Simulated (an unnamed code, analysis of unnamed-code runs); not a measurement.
# Migration in KAsF6 (R-3): V_F hop (2.5 Å), charge +1

Aim: the barrier of one jump in KAsF6 (R-3) at charge +1: V_F hop (2.5 Å). The model is a cell of 64 host atoms with 1 F taken out; F is the atom that moves.

Calculated with the unnamed code; plane-wave PAW DFT, PBEsol; relaxation of all atoms of a defect supercell at fixed charge in a uniform background.

### Step 1. The starting structure

The cell holds 63 atoms: 8 K, 8 As and 47 F. Its edges and angles: a = 9.871 Å, b = 9.871 Å, c = 9.871 Å, α = 98.2°, β = 98.2°, γ = 98.2°. It derives from KAsF6 (space group R-3). Nearest the centre at fractional (0.461, 0.375, 0.450): As57 at 1.25 Å, F36 at 1.25 Å, F22 at 2.12 Å, F42 at 2.18 Å, K1 at 2.68 Å, F31 at 2.77 Å, F51 at 2.79 Å, F35 at 2.95 Å. The cell carries charge +1.

The cell's shortest repeat is 9.9 Å.

### Step 2. Relaxation of the start point, charge +1

A barrier is counted from a minimum, so both ends are relaxed first. Small random displacements break the symmetry of the ideal sites, so that the defect can distort if it gains by it. The charge of +1 is set by the electron count, and a uniform background keeps the cell neutral.

Contents of qp1_c64k1.start/input.yaml:

```yaml
crystal:
  lattice:
    - [7.45954539, 4.30677054, 4.82164615]
    - [-7.45954539, 4.30677054, 4.82164615]
    - [0.0, -8.61354107, 4.82164615]
  atoms:
    - { symbol: K, position: [0.25, 0.25, 0.25] }
    - { symbol: As, position: [0.0, 0.0, 0.0] }
    - { symbol: F, position: [0.13879433, 0.4622066, 0.11197559] }
    - { symbol: F, position: [0.11197559, 0.13879433, 0.4622066] }
    - { symbol: F, position: [0.0377934, 0.38802441, 0.36120567] }
    - { symbol: F, position: [0.38802441, 0.36120567, 0.0377934] }
    - { symbol: F, position: [0.36120567, 0.0377934, 0.38802441] }
    - { symbol: F, position: [0.4622066, 0.11197559, 0.13879433] }
    - { symbol: K, position: [0.25, 0.25, 0.75] }
    - { symbol: As, position: [0.0, 0.0, 0.5] }
    - { symbol: F, position: [0.13879433, 0.4622066, 0.61197559] }
    - { symbol: F, position: [0.11197559, 0.13879433, 0.9622066] }
    - { symbol: F, position: [0.0377934, 0.38802441, 0.86120567] }
    - { symbol: F, position: [0.36120567, 0.0377934, 0.88802441] }
    - { symbol: F, position: [0.4622066, 0.11197559, 0.63879433] }
    - { symbol: K, position: [0.25, 0.75, 0.25] }
    - { symbol: As, position: [0.0, 0.5, 0.0] }
    - { symbol: F, position: [0.13879433, 0.9622066, 0.11197559] }
    - { symbol: F, position: [0.11197559, 0.63879433, 0.4622066] }
    - { symbol: F, position: [0.0377934, 0.88802441, 0.36120567] }
    - { symbol: F, position: [0.38802441, 0.86120567, 0.0377934] }
    - { symbol: F, position: [0.36120567, 0.5377934, 0.38802441] }
    - { symbol: F, position: [0.4622066, 0.61197559, 0.13879433] }
    - { symbol: K, position: [0.25, 0.75, 0.75] }
    - { symbol: As, position: [0.0, 0.5, 0.5] }
    - { symbol: F, position: [0.13879433, 0.9622066, 0.61197559] }
    - { symbol: F, position: [0.11197559, 0.63879433, 0.9622066] }
    - { symbol: F, position: [0.0377934, 0.88802441, 0.86120567] }
    - { symbol: F, position: [0.38802441, 0.86120567, 0.5377934] }
    - { symbol: F, position: [0.36120567, 0.5377934, 0.88802441] }
    - { symbol: F, position: [0.4622066, 0.61197559, 0.63879433] }
    - { symbol: K, position: [0.75, 0.25, 0.25] }
    - { symbol: As, position: [0.5, 0.0, 0.0] }
    - { symbol: F, position: [0.63879433, 0.4622066, 0.11197559] }
    - { symbol: F, position: [0.61197559, 0.13879433, 0.4622066] }
    - { symbol: F, position: [0.5377934, 0.38802441, 0.36120567] }
    - { symbol: F, position: [0.88802441, 0.36120567, 0.0377934] }
    - { symbol: F, position: [0.86120567, 0.0377934, 0.38802441] }
    - { symbol: F, position: [0.9622066, 0.11197559, 0.13879433] }
    - { symbol: K, position: [0.75, 0.25, 0.75] }
    - { symbol: As, position: [0.5, 0.0, 0.5] }
    - { symbol: F, position: [0.63879433, 0.4622066, 0.61197559] }
    - { symbol: F, position: [0.61197559, 0.13879433, 0.9622066] }
    - { symbol: F, position: [0.5377934, 0.38802441, 0.86120567] }
    - { symbol: F, position: [0.88802441, 0.36120567, 0.5377934] }
    - { symbol: F, position: [0.86120567, 0.0377934, 0.88802441] }
    - { symbol: F, position: [0.9622066, 0.11197559, 0.63879433] }
    - { symbol: K, position: [0.75, 0.75, 0.25] }
    - { symbol: As, position: [0.5, 0.5, 0.0] }
    - { symbol: F, position: [0.63879433, 0.9622066, 0.11197559] }
    - { symbol: F, position: [0.61197559, 0.63879433, 0.4622066] }
    - { symbol: F, position: [0.5377934, 0.88802441, 0.36120567] }
    - { symbol: F, position: [0.88802441, 0.86120567, 0.0377934] }
    - { symbol: F, position: [0.86120567, 0.5377934, 0.38802441] }
    - { symbol: F, position: [0.9622066, 0.61197559, 0.13879433] }
    - { symbol: K, position: [0.75, 0.75, 0.75] }
    - { symbol: As, position: [0.5, 0.5, 0.5] }
    - { symbol: F, position: [0.63879433, 0.9622066, 0.61197559] }
    - { symbol: F, position: [0.61197559, 0.63879433, 0.9622066] }
    - { symbol: F, position: [0.5377934, 0.88802441, 0.86120567] }
    - { symbol: F, position: [0.88802441, 0.86120567, 0.5377934] }
    - { symbol: F, position: [0.86120567, 0.5377934, 0.88802441] }
    - { symbol: F, position: [0.9622066, 0.61197559, 0.63879433] }
total_charge: 1
basis:
  ecutwfc: 420
  xc_grid: 2
hamiltonian:
  xc: pbesol
kpoints:
  mp_grid: { grid: [1, 1, 1] }
scf:
  occupations: { method: fixed }
  max_iter: 150
output:
  forces: true
relax:
  f_tol: 0.02
  max_steps: 70
  random_displacement: { amplitude: 0.03, seed: 929 }
```

On the command line:

```sh
$ dft run input.yaml --threads 32 --pin off --max-ram 84787MiB --backend cuda --events-out ev --progress --plain --runs-dir out --max-vram 78GiB
```

Numbers of over 12 decimals in the logs are rounded to 6 here.

Log:

```text
[... repeated set-up lines and file paths are left out, and long positions are rounded to six places ...]
The last accepted step is kept in <dir> (removed where the run ends without a failure and the disk answers)
Engine: dft, aarch64-unknown-linux-gnu
Pseudopotentials: kind: paw
Pseudopotential: K, paw, valence charge 9, recommended cutoff 420 eV (normal), K.paw
Pseudopotential: As, paw, valence charge 15, recommended cutoff 420 eV (normal), As.paw
Pseudopotential: F, paw, valence charge 7, recommended cutoff 420 eV (normal), F.paw
Functional definition: PBEsol
  exchange = pbesol_x
  correlation = pbesol_c
[...]
Crystal: 63 atoms, lattice volume = 929.417 Å³
Basis set: ecut = 420 eV, 18215 PW (Γ), exchange–correlation on 144×144×144 points (8 copies of the dense FFT grid, shifted against one another)
Bands: 323, of which v1, the nominal top of the filled ones, is band 260 counted from 1 (259 counted from 0)
Symmetry: 1 space group operations
k-points: 1
Non-local potential: K, projectors of the file, l = 0: 3, l = 1: 2, l = 2: 2
Non-local potential: As, projectors of the file, l = 0: 2, l = 1: 2, l = 2: 3, l = 3: 1
Non-local potential: F, projectors of the file, l = 0: 2, l = 1: 2, l = 2: 1
PAW form: soft (Blöchl's): semilocal exchange-correlation on the pseudo side does not see the compensation charge
PAW frozen core: K, regenerated for the run's functional, and the local potential with it (the file was generated under x = pbe(κ = 0.804, μ = 0.219515), c = pbe(β = 0.066725))
PAW frozen core: As, regenerated for the run's functional, and the local potential with it (the file was generated under x = pbe(κ = 0.804, μ = 0.219515), c = pbe(β = 0.066725))
PAW frozen core: F, regenerated for the run's functional, and the local potential with it (the file was generated under x = pbe(κ = 0.804, μ = 0.219515), c = pbe(β = 0.066725))
PAW one-centre angular grid: K, 110 points (default); XC on 64 Gauss nodes
PAW one-centre angular grid: As, 590 points (default); XC on 64 Gauss nodes
PAW one-centre angular grid: F, 110 points (default); XC on 64 Gauss nodes
Initial density: superposition of atomic densities (neutral atoms scaled as one to the charged cell's electrons: chi_scale 0, normalization atom), corrected by the library's trained network
Initial wavefunctions: pseudopotential atomic-orbital guess
[...]
Functional: x = pbesol(κ = 0.804, μ = 0.123457), c = pbesol(β = 0.046)
SCF iter   1: F=—  HF=-88277.846429 eV  |F-HF|=—  |Δ(HF+E_count)|=         —  Δρ=1.20e-2  dr2=2.07e0  ethr=1.77e-3  ⟨swp⟩=4.0  Hψ=1191  notcnv=0  defer=58
preconditioner: auto → Resta (q_TF=auto, 2.477 Å⁻¹)  ε∞=2.9  [insulator: Δε(μ)=2.645 eV  Ē_g=18.522 eV  n_scr=230 (ndim 8)  ℏωp=25.5 eV  f_vac=0.213  ε∞_Penn≈2.9]
SCF iter   2: F=—  HF=-88277.184450 eV  |F-HF|=—  |Δ(HF+E_count)|=   6.62e-1  Δρ=4.82e-3  dr2=5.75e-1  ethr=3.98e-4  ⟨swp⟩=3.0  Hψ=562  notcnv=0  defer=61
[...]
SCF iter   9: F=-88276.892873 eV  HF=-88276.892868 eV  |F-HF|=4.75e-6  |Δ(HF+E_count)|=   1.89e-5  Δρ=1.77e-5  dr2=2.43e-6  ethr=1.92e-9  ⟨swp⟩=4.0  Hψ=1004  notcnv=0
SCF 1 converged in 9 iterations: F = -88276.892873 eV  dr2 = 2.43e-6
  greatest PAW one-centre occupation: 1.000 electrons in one spin orbital (limit 2), on the As atom at site 9 (counted from 0), in its partial waves of l = 2
relax step   1: F+E_penalty+E_count = -88276.89287253 eV  Δ(F+E_penalty+E_count) = +0.000e0 eV  max|allowed force component| = 5.417e0 eV/Å  Δτ_max = 0.0000 Å  (9 SCF iters, dr2 threshold 1.00e-5 eV, accepted)
[... the SCF cycles and remarks between the steps are left out from here to the last step ...]
relax step   2: F+E_penalty+E_count = -88278.26155312 eV  Δ(F+E_penalty+E_count) = -1.369e0 eV  max|allowed force component| = 2.951e0 eV/Å  Δτ_max = 0.1997 Å  (7 SCF iters, dr2 threshold 1.00e-4 eV, accepted)
relax step   3: F+E_penalty+E_count = -88278.82440670 eV  Δ(F+E_penalty+E_count) = -5.629e-1 eV  max|allowed force component| = 4.062e-1 eV/Å  Δτ_max = 0.1473 Å  (7 SCF iters, dr2 threshold 1.00e-4 eV, accepted)
relax step   6: F+E_penalty+E_count = -88278.85785929 eV  Δ(F+E_penalty+E_count) = -3.376e-3 eV  max|allowed force component| = 8.892e-2 eV/Å  Δτ_max = 0.0496 Å  (7 SCF iters, dr2 threshold 5.09e-7 eV, accepted)
relax step   9: F+E_penalty+E_count = -88278.86834314 eV  Δ(F+E_penalty+E_count) = -3.201e-3 eV  max|allowed force component| = 4.496e-2 eV/Å  Δτ_max = 0.0349 Å  (7 SCF iters, dr2 threshold 6.68e-7 eV, accepted)
relax step  12: F+E_penalty+E_count = -88278.92323113 eV  Δ(F+E_penalty+E_count) = -2.417e-2 eV  max|allowed force component| = 6.764e-2 eV/Å  Δτ_max = 0.1886 Å  (6 SCF iters, dr2 threshold 1.00e-4 eV, accepted)
[...]
SCF 14 converged in 8 iterations: F = -88278.926948 eV  dr2 = 2.52e-8
[...]
relax step  15: F+E_penalty+E_count = -88278.92723783 eV  Δ(F+E_penalty+E_count) = -2.896e-4 eV  max|allowed force component| = 1.436e-2 eV/Å  Δτ_max = 0.0408 Å  (7 SCF iters, accepted)
[...]
SCF converged after 7 iterations
[...]
- { symbol: F, position: [0.367573, 0.038062, 0.382898] }
    - { symbol: F, position: [0.470001, 0.111628, 0.134842] }
    - { symbol: K, position: [0.243325, 0.240860, 0.765391] }
    - { symbol: As, position: [0.006354, -0.000573, 0.500225] }
    - { symbol: F, position: [0.139429, 0.452414, 0.604334] }
    - { symbol: F, position: [0.112555, 0.145988, 0.965406] }
    - { symbol: F, position: [0.039966, 0.391688, 0.861214] }
    - { symbol: F, position: [0.362940, 0.035698, 0.885536] }
    - { symbol: F, position: [0.467016, 0.113149, 0.632354] }
    - { symbol: K, position: [0.246655, 0.762276, 0.240769] }
    - { symbol: As, position: [-0.000566, 0.500682, 0.000515] }
    - { symbol: F, position: [0.147176, 0.967619, 0.110477] }
    - { symbol: F, position: [0.110229, 0.633080, 0.459876] }
    - { symbol: F, position: [0.043905, 0.889451, 0.359651] }
    - { symbol: F, position: [0.392875, 0.860601, 0.036159] }
    - { symbol: F, position: [0.355293, 0.539073, 0.383227] }
    - { symbol: F, position: [0.458747, 0.609840, 0.141097] }
    - { symbol: K, position: [0.236839, 0.757698, 0.758481] }
    - { symbol: As, position: [-0.001977, 0.496381, 0.500159] }
    - { symbol: F, position: [0.145697, 0.960666, 0.610764] }
    - { symbol: F, position: [0.109621, 0.642412, 0.964835] }
    - { symbol: F, position: [0.044216, 0.895911, 0.860229] }
    - { symbol: F, position: [0.396781, 0.859310, 0.531665] }
    - { symbol: F, position: [0.362223, 0.537154, 0.889106] }
    - { symbol: F, position: [0.424005, 0.597145, 0.634605] }
    - { symbol: K, position: [0.761874, 0.237895, 0.239838] }
    - { symbol: As, position: [0.503939, -0.001913, -0.004826] }
    - { symbol: F, position: [0.632955, 0.457572, 0.119296] }
    - { symbol: F, position: [0.618954, 0.140497, 0.457966] }
    - { symbol: F, position: [0.471020, 0.354969, 0.445629] }
    - { symbol: F, position: [0.889076, 0.359183, 0.035875] }
    - { symbol: F, position: [0.867303, 0.038180, 0.389629] }
    - { symbol: F, position: [0.966065, 0.110264, 0.142868] }
    - { symbol: K, position: [0.759534, 0.240371, 0.753623] }
    - { symbol: As, position: [0.506845, 0.000988, 0.494814] }
    - { symbol: F, position: [0.638618, 0.511165, 0.618530] }
    - { symbol: F, position: [0.614718, 0.135523, 0.953902] }
    - { symbol: F, position: [0.537499, 0.386417, 0.864646] }
    - { symbol: F, position: [0.884945, 0.360189, 0.540975] }
    - { symbol: F, position: [0.863733, 0.038781, 0.892546] }
    - { symbol: F, position: [0.968806, 0.109485, 0.640899] }
    - { symbol: K, position: [0.762575, 0.759383, 0.235962] }
    - { symbol: As, position: [0.498403, 0.497995, 0.003302] }
    - { symbol: F, position: [0.645126, 0.960218, 0.104419] }
    - { symbol: F, position: [0.600550, 0.642205, 0.432447] }
    - { symbol: F, position: [0.546310, 0.890279, 0.356196] }
    - { symbol: F, position: [0.898339, 0.860153, 0.037978] }
    - { symbol: F, position: [0.856393, 0.538418, 0.395025] }
    - { symbol: F, position: [0.959150, 0.609841, 0.139837] }
    - { symbol: K, position: [0.773491, 0.763842, 0.766457] }
    - { symbol: As, position: [0.497334, 0.529018, 0.501838] }
    - { symbol: F, position: [0.644973, 0.962888, 0.607950] }
    - { symbol: F, position: [0.613599, 0.635709, 0.967889] }
    - { symbol: F, position: [0.538448, 0.884328, 0.855632] }
    - { symbol: F, position: [0.895091, 0.859554, 0.537172] }
    - { symbol: F, position: [0.860204, 0.537752, 0.888495] }
    - { symbol: F, position: [0.968634, 0.608743, 0.643597] }
```

Run time: 8.2 s. Hardware: 1 × NVIDIA GB200 with 32 threads of Arm Neoverse V2, shared host; peak memory 1.1 GiB.

The steps of the relaxation:

```csv
step,energy less that of the first step (eV),largest force component (eV/Å)
1,0.0000,5.4173
2,-1.3687,2.9507
3,-1.9315,0.4062
4,-1.9543,0.1163
5,-1.9616,0.0788
6,-1.9650,0.0889
7,-1.9661,0.0342
8,-1.9723,0.0672
9,-1.9755,0.0450
10,-1.9979,0.1624
11,-2.0062,0.4265
12,-2.0304,0.0676
13,-2.0328,0.0483
14,-2.0341,0.0127
15,-2.0344,0.0144
16,-2.0345,0.0146
```

The atoms that moved most (Å, from the sites as typed, ahead of the random displacement, the mean shift of all atoms taken out):

```csv
atom,dx,dy,dz,length
F36,-0.252,-1.156,-0.079,1.186
F42,-0.367,0.155,0.262,0.477
F31,-0.175,-0.191,-0.281,0.382
F51,-0.112,0.223,-0.187,0.312
As57,-0.237,0.099,0.131,0.288
K56,0.071,0.020,0.254,0.265
K48,0.023,0.216,0.033,0.220
K32,0.178,0.087,-0.055,0.206
```

Neighbours of F36 at the end:

```csv
atom,distance (Å)
As57,1.700
F22,2.387
F42,2.398
F35,2.744
K1,2.833
F31,2.950
F51,2.969
F7,3.094
```

This step gave:

- free energy: -88278.9274 eV
- r.m.s. move of the farther half of the atoms: 0.08033 Å
- largest move from the ideal geometry of this structure, a common shift of the far atoms taken out: 1.200 Å

The relaxation gained 2.035 eV and ended with a largest force component of 0.015 eV/Å.

### Step 3. Relaxation of the end point, charge +1

The end point is relaxed in the same cell and settings, so that the two energies compare. Atoms more than 3.2 Å from the middle of the hop start where the first relaxation left them, the nearer ones on or close to their ideal places, with small random displacements.

Contents of qp1_c64k1.end/input.yaml:

```yaml
crystal:
  lattice:
    - [7.45954539, 4.30677054, 4.82164615]
    - [-7.45954539, 4.30677054, 4.82164615]
    - [0.0, -8.61354107, 4.82164615]
  atoms:
    - { symbol: K, position: [0.25, 0.25, 0.25] }
    - { symbol: As, position: [0.00203092, 0.00219438, 0.0024932] }
[... 4 atom lines left out ...]
    - { symbol: F, position: [0.3642379, 0.03704938, 0.38367898] }
    - { symbol: F, position: [0.46666625, 0.11061547, 0.13562252] }
[... 6 atom lines left out ...]
    - { symbol: F, position: [0.46368153, 0.11213631, 0.63313459] }
[... 6 atom lines left out ...]
    - { symbol: F, position: [0.36120567, 0.5377934, 0.38802441] }
[... 8 atom lines left out ...]
    - { symbol: F, position: [0.4622066, 0.61197559, 0.63879433] }
[... 3 atom lines left out ...]
    - { symbol: F, position: [0.61197559, 0.13879433, 0.4622066] }
    - { symbol: F, position: [0.384051, 0.361553, 0.53911] }
[... 4 atom lines left out ...]
    - { symbol: As, position: [0.50351048, -2.449e-05, 0.49559495] }
    - { symbol: F, position: [0.63879433, 0.4622066, 0.61197559] }
[... 8 atom lines left out ...]
    - { symbol: F, position: [0.61197559, 0.63879433, 0.4622066] }
[... 5 atom lines left out ...]
    - { symbol: As, position: [0.5, 0.5, 0.5] }
[... 5 atom lines left out ...]
    - { symbol: F, position: [0.96529929, 0.60773042, 0.6443775] }
total_charge: 1
basis:
  ecutwfc: 420
  xc_grid: 2
hamiltonian:
  xc: pbesol
kpoints:
  mp_grid: { grid: [1, 1, 1] }
scf:
  occupations: { method: fixed }
  max_iter: 150
output:
  forces: true
relax:
  f_tol: 0.02
  max_steps: 70
  random_displacement: { amplitude: 0.01, seed: 929 }
```

Log:

```text
[...]
Crystal: 63 atoms, lattice volume = 929.417 Å³
Basis set: ecut = 420 eV, 18215 PW (Γ), exchange–correlation on 144×144×144 points (8 copies of the dense FFT grid, shifted against one another)
Bands: 323, of which v1, the nominal top of the filled ones, is band 260 counted from 1 (259 counted from 0)
[... 1 set-up line as in the run before ...]
k-points: 1
[...]
SCF iter   1: F=—  HF=-88278.173744 eV  |F-HF|=—  |Δ(HF+E_count)|=         —  Δρ=1.07e-2  dr2=1.41e0  ethr=1.77e-3  ⟨swp⟩=4.0  Hψ=1159  notcnv=0  defer=58
[...]
SCF iter   2: F=—  HF=-88277.729095 eV  |F-HF|=—  |Δ(HF+E_count)|=   4.45e-1  Δρ=3.89e-3  dr2=3.41e-1  ethr=2.71e-4  ⟨swp⟩=3.0  Hψ=562  notcnv=0  defer=61
[...]
SCF iter   9: F=-88277.556984 eV  HF=-88277.556981 eV  |F-HF|=2.58e-6  |Δ(HF+E_count)|=   6.11e-6  Δρ=1.33e-5  dr2=1.30e-6  ethr=1.92e-9  ⟨swp⟩=4.0  Hψ=872  notcnv=0
SCF 1 converged in 9 iterations: F = -88277.556984 eV  dr2 = 1.30e-6
[...]
- { symbol: F, position: [0.359777, 0.034163, 0.888413] }
    - { symbol: F, position: [0.463865, 0.111867, 0.634706] }
    - { symbol: K, position: [0.243485, 0.760193, 0.243954] }
    - { symbol: As, position: [-0.004067, 0.499131, 0.003556] }
    - { symbol: F, position: [0.143818, 0.965494, 0.113300] }
[...]
- { symbol: K, position: [0.233724, 0.755827, 0.762238] }
    - { symbol: As, position: [-0.004151, 0.494334, 0.503338] }
[...]
- { symbol: K, position: [0.759334, 0.236461, 0.242888] }
    - { symbol: As, position: [0.500806, -0.003145, -0.001753] }
[...]
- { symbol: K, position: [0.756339, 0.238948, 0.756599] }
    - { symbol: As, position: [0.504024, -0.000533, 0.497572] }
[...]
- { symbol: K, position: [0.759184, 0.757771, 0.238729] }
    - { symbol: As, position: [0.494606, 0.496348, 0.005997] }
[...]
- { symbol: K, position: [0.770308, 0.762884, 0.768781] }
    - { symbol: As, position: [0.494124, 0.526975, 0.505562] }
[...]
- { symbol: F, position: [0.535437, 0.882929, 0.858926] }
    - { symbol: F, position: [0.891461, 0.857184, 0.539566] }
    - { symbol: F, position: [0.856866, 0.536540, 0.891579] }
    - { symbol: F, position: [0.966105, 0.606743, 0.646552] }
```

Run time: 7.8 s. Hardware: 1 × NVIDIA GB200 with 32 threads; peak memory 1.1 GiB.

The steps of the relaxation:

```csv
step,energy less that of the first step (eV),largest force component (eV/Å)
1,0.0000,4.1199
2,-0.9274,2.1325
3,-1.2743,0.4455
4,-1.2954,0.1237
5,-1.3005,0.0874
6,-1.3115,0.2069
7,-1.3204,0.0874
8,-1.3459,0.1055
9,-1.3585,0.2916
10,-1.3668,0.1108
11,-1.3699,0.0210
12,-1.3695,0.0636
13,-1.3703,0.0164
14,-1.3704,0.0078
15,-1.3705,0.0044
```

Relaxation step 12 was tried and not accepted.

The atoms that moved most (Å, from the sites as typed, ahead of the random displacement):

```csv
atom,dx,dy,dz,length
F36,0.674,1.052,-0.070,1.252
F42,-0.374,0.108,0.260,0.469
F31,-0.195,-0.219,-0.257,0.390
F51,-0.097,0.181,-0.219,0.300
As57,-0.245,0.043,0.127,0.280
K1,-0.077,-0.031,-0.150,0.171
F22,-0.061,-0.035,-0.057,0.090
F35,0.031,0.033,0.011,0.046
```

Neighbours of F36 at the end:

```csv
atom,distance (Å)
As57,1.699
F22,2.386
F42,2.398
F35,2.752
K1,2.834
F31,2.946
F51,2.973
F7,3.083
```

This step gave:

- free energy: -88278.9275 eV
- r.m.s. move of the farther half of the atoms: 0.08057 Å
- largest move from the ideal geometry of this structure, a common shift of the far atoms taken out: 1.264 Å

The relaxation gained 1.370 eV and ended with a largest force component of 0.0044 eV/Å. The end lies within 1 meV of the start.

### Step 4. No path, charge +1

Analysis of the runs above: comparison of two relaxed ends, PBEsol.

It gives:

```yaml
outcome: both ends relax to one structure
largest_difference: 0.05339 Å
energy_difference: -7.77e-5 eV
```

### Step 5. Results

| Item | Value |
| --- | --- |
| outcome | both ends relax to one structure |

In words: Start and end relaxed into one structure, so no band was run. The largest move in the relaxations was 1.3 Å. This doesn't show that a second stable place is lacking: the end was set up from the relaxed start, and an atom can slide across on the way. Limits: sampling at the zone centre alone can move energies of charged and open-shell states by tenths of an eV or more in cells of this size.

[Logs are printed without paths, hosts, clocks, repeated set-up lines and the standing remarks that a program may print on its own settings, such as how far it seeks lower states.]

[Hosts, paths, dates, database ids (printed as entryN), source tags and the programs' standing remarks are cut or masked in the printed files.]
